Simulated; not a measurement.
# Optical response of a layer of TiSeS (model structure), part 2 of 2

Wanted: the polarisability per area and the absorbance of a TiSeS (model structure) sheet. The cell was made here by substitution or stacking, whether or not such a phase is known.

DFT, PBE, plane-wave PAW, default files, scalar-relativistic, independent-particle optical response without local fields.

So far. Step 3 (Ground state and bands): There are states at the Fermi level within the smearing, so the occupations stay smeared and the carriers get a Drude term.

## 4. Spectrum

With the density converged, the vertical transitions are summed over the zone.

This step: DFT, PBE, plane-wave PAW, default files, scalar-relativistic, independent-particle optical response without local fields.

The input, input.yaml:

```yaml
crystal:
  lattice:
    - [3.4735680041, 2.8e-09, 0.0]
    - [-1.7367840045, 3.0081981319, 0.0]
    - [0.0, 0.0, 29.7027904747]
  atoms:
    - { symbol: Se, position: [0.6666666667, 0.3333333333, 0.368824239] }
    - { symbol: Ti, position: [0.0, 0.0, 0.3140351722] }
    - { symbol: S, position: [0.3333333333, 0.6666666667, 0.2689451011] }
  periodic: [true, true, false]
kpoints:
  mp_grid: { grid: [12, 12, 1] }
scf:
  occupations: { method: fermi_dirac, width: 0.05 }
hamiltonian:
  xc: pbe
  pseudopotentials: { kind: paw }
output:
  optics:
    e_range: [0, 10]
    de: 0.05
    sigma: 0.1
    drude_damping: 0.03
    nscf_kmesh: { grid: [21, 21, 1] }
    bands: { spectra_wanted_up_to: 10 }
```

On the command line:

```bash
dft run input.yaml --threads 4 --pin off --max-ram 8192MiB --backend cpu --events-out ev --progress --plain --runs-dir out
```

Numbers of over 12 decimals in the logs are rounded to 6 here.

Output:

```text
[...]
Crystal: 3 atoms, lattice volume = 310.370 Å³
Basis set: ecut = 420 eV, 6045 PW (Γ)
Bands: 21, of which v1, the nominal top of the filled ones, is band 17 counted from 1 (16 counted from 0)
Symmetry: 6 space group operations
[...]
k-points: 19 of 144 (time reversal used)
[...]
SCF iter   1: F=—  HF=-8874.477816 eV  |F-HF|=—  |Δ(HF+E_count)|=         —  Δρ=1.79e-3  dr2=1.17e-1  ethr=1.77e-3  ⟨swp⟩=11.7  Hψ=2715  notcnv=0
[...]
SCF iter  12: F=-8874.468079 eV  HF=-8874.468079 eV  |F-HF|=2.18e-11  |Δ(HF+E_count)|=  1.82e-11  Δρ=2.75e-8  dr2=3.82e-12  ethr=1.00e-12  ⟨swp⟩=5.0  Hψ=1270  notcnv=0
SCF 1 converged in 12 iterations: F = -8874.468079 eV  dr2 = 3.82e-12
[...]
WARN: output.optics: on 5 of the rows wanted, those up to 10.000 eV, the energy-loss function is not bounded in the bands left out, and is left empty along some axis. In full: what the bands over the 51 summed would add to eps1, eps2 and the energy-loss function is held between a lower and an upper bound (7 Lanczos steps). eps1, eps2 and their loss function (loss_summed_bands) are given on every row as the summed ban [...]
SCF converged after 12 iterations
Free energy (F): -8874.468079 eV
[...]
Internal energy: -8874.463054 eV  (E = F + TS)
E sigma→0 (E₀):  -8874.465567 eV
Entropy (-TS):   -0.005026 eV (-1.675 meV/atom)
Fermi energy:    -5.465178 eV
[...]
--- Band table (eV; the first three rows and the last of 19) ---
  k-point 0: bands = [... 13 lower, -8.1636, -7.0079, -5.1170, -5.1170, -5.0404, -5.0404, -4.4620, -1.9434]
  k-point 1: bands = [... 13 lower, -8.1439, -6.8138, -5.9136, -5.6061, -4.8652, -4.5755, -4.2458, -2.2865]
  k-point 2: bands = [... 13 lower, -8.1020, -7.1119, -6.5267, -6.0641, -4.9506, -4.2052, -4.0230, -2.7390]
  k-point 18: bands = [... 13 lower, -9.4302, -8.1985, -7.9066, -7.7760, -4.3833, -4.0890, -3.9484, -2.6164]
  the weakly bound empty levels are not read free of the cell's end (no_gap_told)
```

Elapsed: 25 s, on 4 threads of AMD EPYC 9R45, shared host; peak memory 1.9 GiB; 99 s of CPU time.

Read-outs, printed or worked out from the files:

```
strongest absorbance peak                           : 1.275 eV
peak absorbance                                     : 18.54 %
bands summed                                        : 51
spectra valid up to                                 : 15.70 eV
program's estimate of the k-sum error in Im epsilon : 0.13 %
electrons in the f-sum                              : 17.59
```

The absorbance of the free sheet, E ∥ x or y has structure finer than the step of the table below, so its rows give means over 0.5 eV, whole bins alone (the curve runs from 0.3 to 10 eV). Peaks (eV: height): 1.30: 18.2, 3.85: 16.4, 5.50: 10.9, 7.65: 8.46.

Absorbance of the free sheet, E ∥ x or y against photon energy; means over each step:

```
photon energy (eV)  absorbance of the free sheet, E ∥ x or y (%)
               1.0                                          7.88
               1.5                                          10.1
               2.0                                          3.77
               2.5                                          5.80
               3.0                                          6.04
               3.5                                          8.95
               4.0                                          13.8
               4.5                                          13.1
               5.0                                          9.43
               5.5                                          8.31
               6.0                                          5.60
               6.5                                          3.87
               7.0                                          3.34
               7.5                                          6.58
               8.0                                          6.12
               8.5                                          8.06
               9.0                                          10.9
               9.5                                          11.2
```

The Im polarisability per area, E ∥ x or y has structure finer than the step of the table below, so its rows give means over 0.25 eV, whole bins alone (the curve runs from 0.3 to 10 eV). Peaks (eV: height): 1.250: 28.4, 3.850: 8.08.

Im polarisability per area, E ∥ x or y against photon energy; means over each step:

```
photon energy (eV)  Im polarisability per area, E ∥ x or y (Å)
              0.50                                        4.25
              0.75                                        9.00
              1.00                                        10.7
              1.25                                        23.3
              1.50                                        10.8
              1.75                                        4.39
              2.00                                        2.91
              2.25                                        2.99
              2.50                                        4.18
              2.75                                        3.78
              3.00                                        3.27
              3.25                                        3.94
              3.50                                        4.08
              3.75                                        6.30
              4.00                                        6.27
              4.25                                        5.57
              4.50                                        5.24
              4.75                                        4.77
              5.00                                        3.29
              5.25                                        2.20
              5.50                                        3.06
              5.75                                        1.97
              6.00                                        1.54
              6.25                                        1.17
              6.50                                        1.08
              6.75                                       0.683
              7.00                                       0.754
              7.25                                       0.989
              7.50                                        1.52
              7.75                                        1.63
              8.00                                        1.24
              8.25                                        1.24
              8.50                                        1.52
              8.75                                        2.22
              9.00                                        2.13
              9.25                                        2.13
              9.50                                        2.12
              9.75                                        2.08
```

The Re polarisability per area, E ∥ x or y by photon energy:

```
photon energy (eV)  Re polarisability per area, E ∥ x or y (Å)
               0.5                                        6.01
               1.0                                        11.1
               1.5                                       -7.78
               2.0                                      -0.526
               2.5                                        2.29
               3.0                                        1.58
               3.5                                        1.95
               4.0                                      -0.703
               4.5                                       -1.12
               5.0                                       -2.80
               5.5                                       -1.61
               6.0                                       -1.59
               6.5                                      -0.894
               7.0                                     -6.6e-4
               7.5                                       0.640
               8.0                                      0.0823
               8.5                                       0.833
               9.0                                      0.0912
               9.5                                     -0.0975
              10.0                                       0.174
```

## 5. Outcome

| Quantity | Value |
| --- | --- |
| gap on the path | 0 eV |
| strongest absorbance peak | 1.28 eV |
| peak absorbance | 18.5 % |

In words: At this level (PBE, independent particles) the TiSeS sheet is metallic or nearly so and absorbs 4.1 % of green light at normal incidence. In the base run the highest peak of the absorbance, the carriers’ rise at the lowest energies apart, is 18.5 % of normally incident light, at 1.28 eV (E ∥ x, up to 10 eV). The carriers' damping of 0.03 eV is typed, not computed; it shapes the response at the lowest energies. The run has no spin polarisation; magnetic order or correlation, untested here, could change the spectrum. In the base run the cell is 29.7 Å high, and the in-plane polarisability is (ε − 1) times that height over 4π; a run in another cell uses its own height. The Fermi-Dirac width of 0.05 eV acts as an electron temperature of 580 K in the carriers' term.

[Logs are printed without paths, hosts, clocks, repeated set-up lines and the standing remarks that a program may print on its own settings, such as how far it seeks lower states.]

[Hosts, paths, dates, database ids (printed as entryN), source tags and the programs' standing remarks are cut or masked in the printed files.]
